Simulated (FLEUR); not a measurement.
**GaNi3: parallel and opposed starts**

Aim: find out whether GaNi3 carries moments, and which collinear order costs least.

Method: PBE; all-electron FLAPW, Dirac cores, scalar-relativistic bands, in FLEUR MaX-R8.1.

## Step 1: Starting point

The structure is cubic, space group Pm-3m (No. 221). The conventional cell has a = 3.537 Å, b = 3.537 Å, c = 3.537 Å, α = 90.00°, β = 90.00°, γ = 90.00°. Ga has 12 Ni at 2.50 Å nearest. Nearest to Ni lie 4 Ga at 2.50 Å and 8 Ni at 2.50 Å. Farther neighbours are not listed.

Coordinates:

```cif
data_structure
_symmetry_space_group_name_H-M 'P 1'
_symmetry_Int_Tables_number 1
_cell_length_a 3.5365
_cell_length_b 3.5365
_cell_length_c 3.5365
_cell_angle_alpha 90.000
_cell_angle_beta 90.000
_cell_angle_gamma 90.000
_cell_volume 44.23
loop_
_atom_site_label
_atom_site_type_symbol
_atom_site_fract_x
_atom_site_fract_y
_atom_site_fract_z
_atom_site_occupancy
Ga1 Ga 0.00000 0.00000 0.00000 1
Ni2 Ni 0.50000 0.00000 0.50000 1
Ni3 Ni 0.00000 0.50000 0.50000 1
Ni4 Ni 0.50000 0.50000 0.00000 1
```

The cell comes from a database of computed structures and need not be the stable phase.

## Step 2: Run 1 (ferro +++)

The parallel start comes first: it shows whether parallel moments hold.

inpgen writes inp.xml from crystal.txt; cutoffs, mixing, functional, smearing and local orbitals are then set in the file. The k list default-1 (kpts.xml, not shown) is a Γ-centred 8×8×8 mesh; where the ranks do not divide the number of points, some are split in two of half the weight.

inp.xml

```
<?xml version="1.0" encoding="UTF-8" standalone="no"?>
<fleurInput fleurInputVersion="0.39">
   <comment>
      GaNi3
   </comment>
   <calculationSetup>
      <cutoffs Kmax="3.6" Gmax="10.8" GmaxXC="10.8" numbands="0"/>
      <scfLoop itmax="90" minDistance="0.00002" maxIterBroyd="15" imix="Anderson" alpha="0.05" precondParam="0.0" spinf="2.0" sdNocoIR="T"/>
      <coreElectrons ctail="T" frcor="F" kcrel="0" coretail_lmax="0"/>
      <xcFunctional name="pbe" relativisticCorrections="F"/>
      <magnetism jspins="2"/>
      <soc l_soc="F" theta="0.0" phi="0.0" spav="F"/>
      <expertModes spex="0" secvar="F"/>
      <geometryOptimization l_f="F" forcealpha="1.0" forcemix="BFGS" epsdisp="0.00001" epsforce="0.00001"/>
      <ldaU l_linMix="F" mixParam="0.05" spinf="1.0"/>
   </calculationSetup>
   <cell>
      <bzIntegration valenceElectrons="67.0" mode="hist" fermiSmearingEnergy="0.00183747">
         <kPointListSelection listName="default-1"/>
         <xi:include xmlns:xi="http://www.w3.org/2001/XInclude" href="kpts.xml"> </xi:include>
      </bzIntegration>
      <xi:include xmlns:xi="http://www.w3.org/2001/XInclude" href="sym.xml"> </xi:include>
      <bulkLattice scale="1.0">
         <bravaisMatrix>
            <row-1>    6.6830890491617030     0.0000000000000000     0.0000000000000000</row-1>
            <row-2>    0.0000000000000000     6.6830890491617030     0.0000000000000000</row-2>
            <row-3>    0.0000000000000000     0.0000000000000000     6.6830890491617030</row-3>
         </bravaisMatrix>
      </bulkLattice>
   </cell>
   <atomSpecies>
      <species name="Gallium (Ga)" element="Ga" atomicNumber="31">
         <mtSphere radius="2.3" gridPoints="761" logIncrement="0.016"/>
         <atomicCutoffs lmax="8" lnonsphr="6"/>
         <electronConfig flipSpins="F">
            <coreConfig>(1s1/2) (2s1/2) (2p1/2) (2p3/2) (3s1/2) (3p1/2) (3p3/2)</coreConfig>
            <valenceConfig>(4s1/2) (3d3/2) (3d5/2) (4p1/2) (4p3/2)</valenceConfig>
            <stateOccupation state="(4p1/2)" spinUp="0.166667" spinDown="0.166667"/>
            <stateOccupation state="(4p3/2)" spinUp="0.333333" spinDown="0.333333"/>
         </electronConfig>
         <energyParameters s="4" p="4" d="3" f="4"/>
      </species>
      <species name="Nickel (Ni1.001" element="Ni" atomicNumber="28">
         <mtSphere radius="2.3" gridPoints="761" logIncrement="0.016"/>
         <atomicCutoffs lmax="8" lnonsphr="6"/>
         <electronConfig flipSpins="F">
            <coreConfig>(1s1/2) (2s1/2) (2p1/2) (2p3/2)</coreConfig>
            <valenceConfig>(3s1/2) (3p1/2) (3p3/2) (4s1/2) (3d3/2) (3d5/2)</valenceConfig>
            <stateOccupation state="(3d3/2)" spinUp="1.6" spinDown="1.6"/>
            <stateOccupation state="(3d5/2)" spinUp="2.9005" spinDown="1.8995"/>
         </electronConfig>
         <energyParameters s="4" p="4" d="3" f="4"/>
         <lo type="SCLO" l="0" n="3" eDeriv="0"/>
         <lo type="SCLO" l="1" n="3" eDeriv="0"/>
      </species>
   </atomSpecies>
   <atomGroups>
      <atomGroup species="Gallium (Ga)">
         <relPos label="                   1">.0000000000 .0000000000 .0000000000</relPos>
         <force calculate="T" relaxXYZ="TTT"/>
      </atomGroup>
      <atomGroup species="Nickel (Ni1.001">
         <relPos label="                   2">1.000/2.000 .0000000000 1.000/2.000</relPos>
         <relPos label="                   3">.0000000000 1.000/2.000 1.000/2.000</relPos>
         <relPos label="                   4">1.000/2.000 1.000/2.000 .0000000000</relPos>
         <force calculate="T" relaxXYZ="TTT"/>
      </atomGroup>
   </atomGroups>
   <output dos="F" band="F" slice="F">
      <bandDOS minEnergy="-.5*Htr" maxEnergy="0.5*Htr" sigma="0.015" storeEVData="T"/>
      <plotting iplot="0" polar="F">
         <plot TwoD="T" vec1="  1.0  0.0  0.0" vec2="  0.0  1.0  0.0" vec3="  0.0  0.0  1.0" zero="  0.0  0.0  0.0" file="plot"/>
      </plotting>
      <moessbauerParams electricFieldGradient="F" isomerShift="F" coreHyperfine="F" valenceHyperfine="F"/>
   </output>
</fleurInput>
```

crystal.txt

```
GaNi3
&input film=F cartesian=F /
3.53653842330  0.00000000000  0.00000000000
0.00000000000  3.53653842330  0.00000000000
0.00000000000  0.00000000000  3.53653842330
1.8897261246
1.0 1.0 1.0

4
31 0.00000000000  0.00000000000  0.00000000000
28 0.50000000000  0.00000000000  0.50000000000 : 1.001
28 0.00000000000  0.50000000000  0.50000000000 : 1.001
28 0.50000000000  0.50000000000  0.00000000000 : 1.001

&kpt div1=8 div2=8 div3=8 gamma=T /
```

Run with:

```bash
$ OMP_NUM_THREADS=1 inpgen -f crystal.txt > inpgen.log  # inp.xml is then edited as shown
$ OMP_NUM_THREADS=1 mpirun -n 4 fleur_MPI > fleur.log
```

Output:

```text
Welcome to FLEUR        (www.flapw.de)
      MaX-Release 8.1          (www.max-centre.eu)

 ========== k-point set info ==========
 Selected k-point list: default-1
 k-point list type: mesh
 0 x 0 x 0
 Number of k points: 36

 ------------Calculation Setup---------------------------
 Number of MPI-tasks      :            4
 Number of PE/node        :            4
 Number of OMP-threads    :            1
 k-points in parallel     :            4
 pe's per k-point         :            1
 No of k-point loops      :            9
 Eigenvalue solver        :       lapack
 Number of basis functions:          275
 Approximate size of matrices (H+S) per k-point:         0.001 GB
 --------------------------------------------------------
 Iteration:     1   Distance:      22.43901668 me/bohr^3
 Iteration:     2   Distance:      20.47955474 me/bohr^3
 Iteration:     3   Distance:      15.74791539 me/bohr^3
 Iteration:     4   Distance:       8.99609958 me/bohr^3
 Iteration:     5   Distance:       6.46938016 me/bohr^3
 Iteration:     6   Distance:       2.85818777 me/bohr^3
 Iteration:     7   Distance:       2.45055322 me/bohr^3
 Iteration:     8   Distance:       1.35620454 me/bohr^3
 Iteration:     9   Distance:       1.16775446 me/bohr^3
 Iteration:    10   Distance:       0.24933489 me/bohr^3
 Iteration:    11   Distance:       0.34840797 me/bohr^3
 Iteration:    12   Distance:       0.17532042 me/bohr^3
 Iteration:    13   Distance:       0.17265406 me/bohr^3
 Iteration:    14   Distance:       0.06132929 me/bohr^3
 Iteration:    15   Distance:       0.05166990 me/bohr^3
 Iteration:    16   Distance:       0.05070314 me/bohr^3
 Iteration:    17   Distance:       0.03669983 me/bohr^3
 Iteration:    18   Distance:       0.01153263 me/bohr^3
 Iteration:    19   Distance:       0.00565684 me/bohr^3
 Iteration:    20   Distance:       0.00309032 me/bohr^3
 Iteration:    21   Distance:       0.00314086 me/bohr^3
 Iteration:    22   Distance:       0.00047787 me/bohr^3
 Iteration:    23   Distance:       0.00115612 me/bohr^3
 Iteration:    24   Distance:       0.00017115 me/bohr^3
 Iteration:    25   Distance:       0.00002191 me/bohr^3
 Iteration:    26   Distance:       0.00002178 me/bohr^3
 Iteration:    27   Distance:       0.00000211 me/bohr^3

 ********************************************************************
 Run finished successfully
 Stop message:
   all done
 ********************************************************************

--- out.xml (last complete iteration) ---
<iteration numberForCurrentRun="   27" overallNumber="   27">
         <energyParameters units="Htr">
            <atomicEP atomType="1" spin="1" branch="4s" branchLowest="-4.93" branchHighest="1.13" value="0.0742685545"/>
            <atomicEP atomType="1" spin="1" branch="4p" branchLowest="-3.11" branchHighest="1.77" value="0.2592694868"/>
            <atomicEP atomType="1" spin="1" branch="3d" branchLowest="-9.99" branchHighest="-0.15" value="-0.1845345484"/>
            <atomicEP atomType="1" spin="1" branch="4f" branchLowest="-9.99" branchHighest="3.52" value="0.6050572070"/>
            <atomicEP atomType="2" spin="1" branch="4s" branchLowest="-3.44" branchHighest="1.67" value="0.1972330811"/>
            <atomicEP atomType="2" spin="1" branch="4p" branchLowest="-1.98" branchHighest="2.27" value="0.3379553132"/>
            <atomicEP atomType="2" spin="1" branch="3d" branchLowest="-9.99" branchHighest="0.39" value="0.2816081966"/>
            <atomicEP atomType="2" spin="1" branch="4f" branchLowest="-9.99" branchHighest="3.64" value="0.6582160498"/>
            <loAtomicEP atomType="2" spin="1" branch="3s" branchLowest="-35.43" branchHighest="-3.44" value="-3.4411247207"/>
            <loAtomicEP atomType="2" spin="1" branch="3p" branchLowest="-30.38" branchHighest="-1.98" value="-1.9864920402"/>
            <atomicEP atomType="1" spin="2" branch="4s" branchLowest="-4.93" branchHighest="1.13" value="0.0727137088"/>
            <atomicEP atomType="1" spin="2" branch="4p" branchLowest="-3.11" branchHighest="1.77" value="0.2573516422"/>
            <atomicEP atomType="1" spin="2" branch="3d" branchLowest="-9.99" branchHighest="-0.15" value="-0.1846725938"/>
            <atomicEP atomType="1" spin="2" branch="4f" branchLowest="-9.99" branchHighest="3.52" value="0.6029239820"/>
            <atomicEP atomType="2" spin="2" branch="4s" branchLowest="-3.43" branchHighest="1.68" value="0.1946187230"/>
            <atomicEP atomType="2" spin="2" branch="4p" branchLowest="-1.96" branchHighest="2.27" value="0.3343509675"/>
            <atomicEP atomType="2" spin="2" branch="3d" branchLowest="-9.99" branchHighest="0.40" value="0.2903987455"/>
            <atomicEP atomType="2" spin="2" branch="4f" branchLowest="-9.99" branchHighest="3.64" value="0.6539461028"/>
            <loAtomicEP atomType="2" spin="2" branch="3s" branchLowest="-35.42" branchHighest="-3.43" value="-3.4284717339"/>
            <loAtomicEP atomType="2" spin="2" branch="3p" branchLowest="-30.38" branchHighest="-1.96" value="-1.9741822639"/>
         </energyParameters>
         <bandgap value="0.0233219631" units="eV"/>
         <sumValenceSingleParticleEnergies value="-49.5855748192" units="Htr"/>
         <FermiEnergy value="0.3502265311" units="Htr"/>
         <valenceDensity>
            <mtCharges spin="1">
               <mtCharge atomType="1" total="5.8262371" s="0.4134406" p="0.4103865" d="4.9804536" f="0.0168965"/>
               <mtCharge atomType="2" total="8.7549192" s="1.2163993" p="3.2158439" d="4.3060524" f="0.0127954"/>
            </mtCharges>
            <mtCharges spin="2">
               <mtCharge atomType="1" total="5.8414768" s="0.4121272" p="0.4242166" d="4.9824244" f="0.0175961"/>
               <mtCharge atomType="2" total="8.4826090" s="1.2183671" p="3.2224681" d="4.0249890" f="0.0130205"/>
            </mtCharges>
            <spinDependentCharge spin="1" total="33.8800090" interstitial="1.7890142" mtSpheres="32.0909948"/>
            <spinDependentCharge spin="2" total="33.1199910" interstitial="1.8306872" mtSpheres="31.2893039"/>
            <totalCharge value="67.0000000000"/>
         </valenceDensity>
         <coreStates atomType="     1" atomicNumber=" 31" spin="1" kinEnergy="    924.1670028748" eigValSum="   -555.0374387989" lostElectrons=" 0.000646">
            <state n="1" l="0" j="0.5" energy="-375.3219538993" weight="1.0000000000"/>
            <state n="2" l="0" j="0.5" energy="-45.8590166110" weight="1.0000000000"/>
            <state n="2" l="1" j="0.5" energy="-40.5353590799" weight="1.0000000000"/>
            <state n="2" l="1" j="1.5" energy="-39.5191247493" weight="2.0000000000"/>
            <state n="3" l="0" j="0.5" energy="-4.9276480013" weight="1.0000000000"/>
            <state n="3" l="1" j="0.5" energy="-3.2072851990" weight="1.0000000000"/>
            <state n="3" l="1" j="1.5" energy="-3.0739632550" weight="2.0000000000"/>
         </coreStates>
         <coreStates atomType="     1" atomicNumber=" 31" spin="2" kinEnergy="    924.1672377879" eigValSum="   -555.0379285002" lostElectrons=" 0.000647">
            <state n="1" l="0" j="0.5" energy="-375.3219844776" weight="1.0000000000"/>
            <state n="2" l="0" j="0.5" energy="-45.8590501076" weight="1.0000000000"/>
            <state n="2" l="1" j="0.5" energy="-40.5354034503" weight="1.0000000000"/>
            <state n="2" l="1" j="1.5" energy="-39.5191688599" weight="2.0000000000"/>
            <state n="3" l="0" j="0.5" energy="-4.9277189873" weight="1.0000000000"/>
            <state n="3" l="1" j="0.5" energy="-3.2073596496" weight="1.0000000000"/>
            <state n="3" l="1" j="1.5" energy="-3.0740370540" weight="2.0000000000"/>
         </coreStates>
         <coreStates atomType="     2" atomicNumber=" 28" spin="1" kinEnergy="    677.2233087254" eigValSum="   -427.6830100384" lostElectrons=" 0.000000">
            <state n="1" l="0" j="0.5" energy="-301.0828384324" weight="1.0000000000"/>
            <state n="2" l="0" j="0.5" energy="-35.4277160774" weight="1.0000000000"/>
            <state n="2" l="1" j="0.5" energy="-30.8191606860" weight="1.0000000000"/>
            <state n="2" l="1" j="1.5" energy="-30.1766474213" weight="2.0000000000"/>
         </coreStates>
         <coreStates atomType="     2" atomicNumber=" 28" spin="2" kinEnergy="    677.2854450662" eigValSum="   -427.6624591212" lostElectrons=" 0.000000">
            <state n="1" l="0" j="0.5" energy="-301.0828783936" weight="1.0000000000"/>
            <state n="2" l="0" j="0.5" energy="-35.4213828517" weight="1.0000000000"/>
            <state n="2" l="1" j="0.5" energy="-30.8145128012" weight="1.0000000000"/>
            <state n="2" l="1" j="1.5" energy="-30.1718425374" weight="2.0000000000"/>
         </coreStates>
         <allElectronCharges>
            <spinDependentCharge spin="1" total="57.8800090" interstitial="1.7895978" mtSpheres="56.0904112"/>
            <spinDependentCharge spin="2" total="57.1199910" interstitial="1.8312714" mtSpheres="55.2887196"/>
            <totalCharge value="114.9999999871"/>
         </allElectronCharges>
         <magneticMomentsInMTSpheres units="muBohr">
            <globalMagMoment atomType="1" vec="0.00000   0.00000  -0.01524"/>
            <localMagMoment atomType="1" vec="0.00000   0.00000  -0.01524"/>
            <globalMagMoment atomType="2" vec="0.00000   0.00000   0.27231"/>
            <localMagMoment atomType="2" vec="0.00000   0.00000   0.27231"/>
         </magneticMomentsInMTSpheres>
         <moessbauerParams unitsHFF="kG" unitsIS="e/bohr^3" unitsEFG="Htr/bohr^2">
         </moessbauerParams>
         <totalEnergy value="    -6506.6492058232" units="Htr">
            <sumOfEigenvalues value="    -3725.6973495971">
               <coreElectrons value="-3676.1117747779"/>
               <valenceElectrons value="-49.5855748192"/>
            </sumOfEigenvalues>
            <densityCoulombPotentialIntegral value="-9997.3137085037"/>
            <densityEffectivePotentialIntegral value="-10343.7959661637"/>
            <chargeDenXCDenIntegral value="-266.6315365208"/>
            <FockExchangeEnergyValence value="0.0000000000"/>
            <FockExchangeEnergyCore value="0.0000000000"/>
            <atomTypeDependentContributions atomType="1">
               <electronNucleiInteractionDifferentMTs value="2339.8598943745"/>
               <MadelungTerm value="-13.3983103230"/>
            </atomTypeDependentContributions>
            <atomTypeDependentContributions atomType="2">
               <electronNucleiInteractionDifferentMTs value="5478.1247489914"/>
               <MadelungTerm value="-28.0764779282"/>
            </atomTypeDependentContributions>
            <tkbTimesEntropy value="0.0010511791"/>
            <freeEnergy value="-6506.6502570023"/>
            <extrapolationTo0K value="-6506.6497314128"/>
         </totalEnergy>
         <densityConvergence units="me/bohr^3">
            <chargeDensity spin="1" distance="0.0000013981"/>
            <chargeDensity spin="2" distance="0.0000012839"/>
            <overallChargeDensity distance="0.0000016541"/>
            <spinDensity distance="0.0000021142"/>
         </densityConvergence>
      </iteration>
```

Run time: 21 s. Hardware: 4 MPI ranks of AMD EPYC 9R14 (Zen 4), shared host; peak memory 0.24 GiB.

Spin moment in the muffin-tin sphere by atom:

```csv
atom,spin moment in the muffin-tin sphere (μB)
Ga1,-0.015
Ni2,0.272
Ni3,0.272
Ni4,0.272
```

Read from the output:

| Quantity | Value |
| --- | --- |
| free energy | -177054.9733 eV |
| program's band gap on this mesh (in a metal only a level spacing) | 0.02332 eV |
| magnetization | 0.76 μB |
| final state | ferromagnetic |

After 27 cycles the largest moment stands at 0.272 μB.

[end of part 1 of 4]

[Logs and program files are shortened in this print: banners, set-up blocks, solver, clock and traceback lines can be left out without a mark of their own.]

[Logs are printed without paths, hosts, clocks, repeated set-up lines and the standing remarks that a program may print on its own settings, such as how far it seeks lower states.]

[Hosts, paths, dates, database ids (printed as entryN), source tags and the programs' standing remarks are cut or masked in the printed files.]

[Where a cell is said to come from a database of computed structures, the database is the Materials Project.]
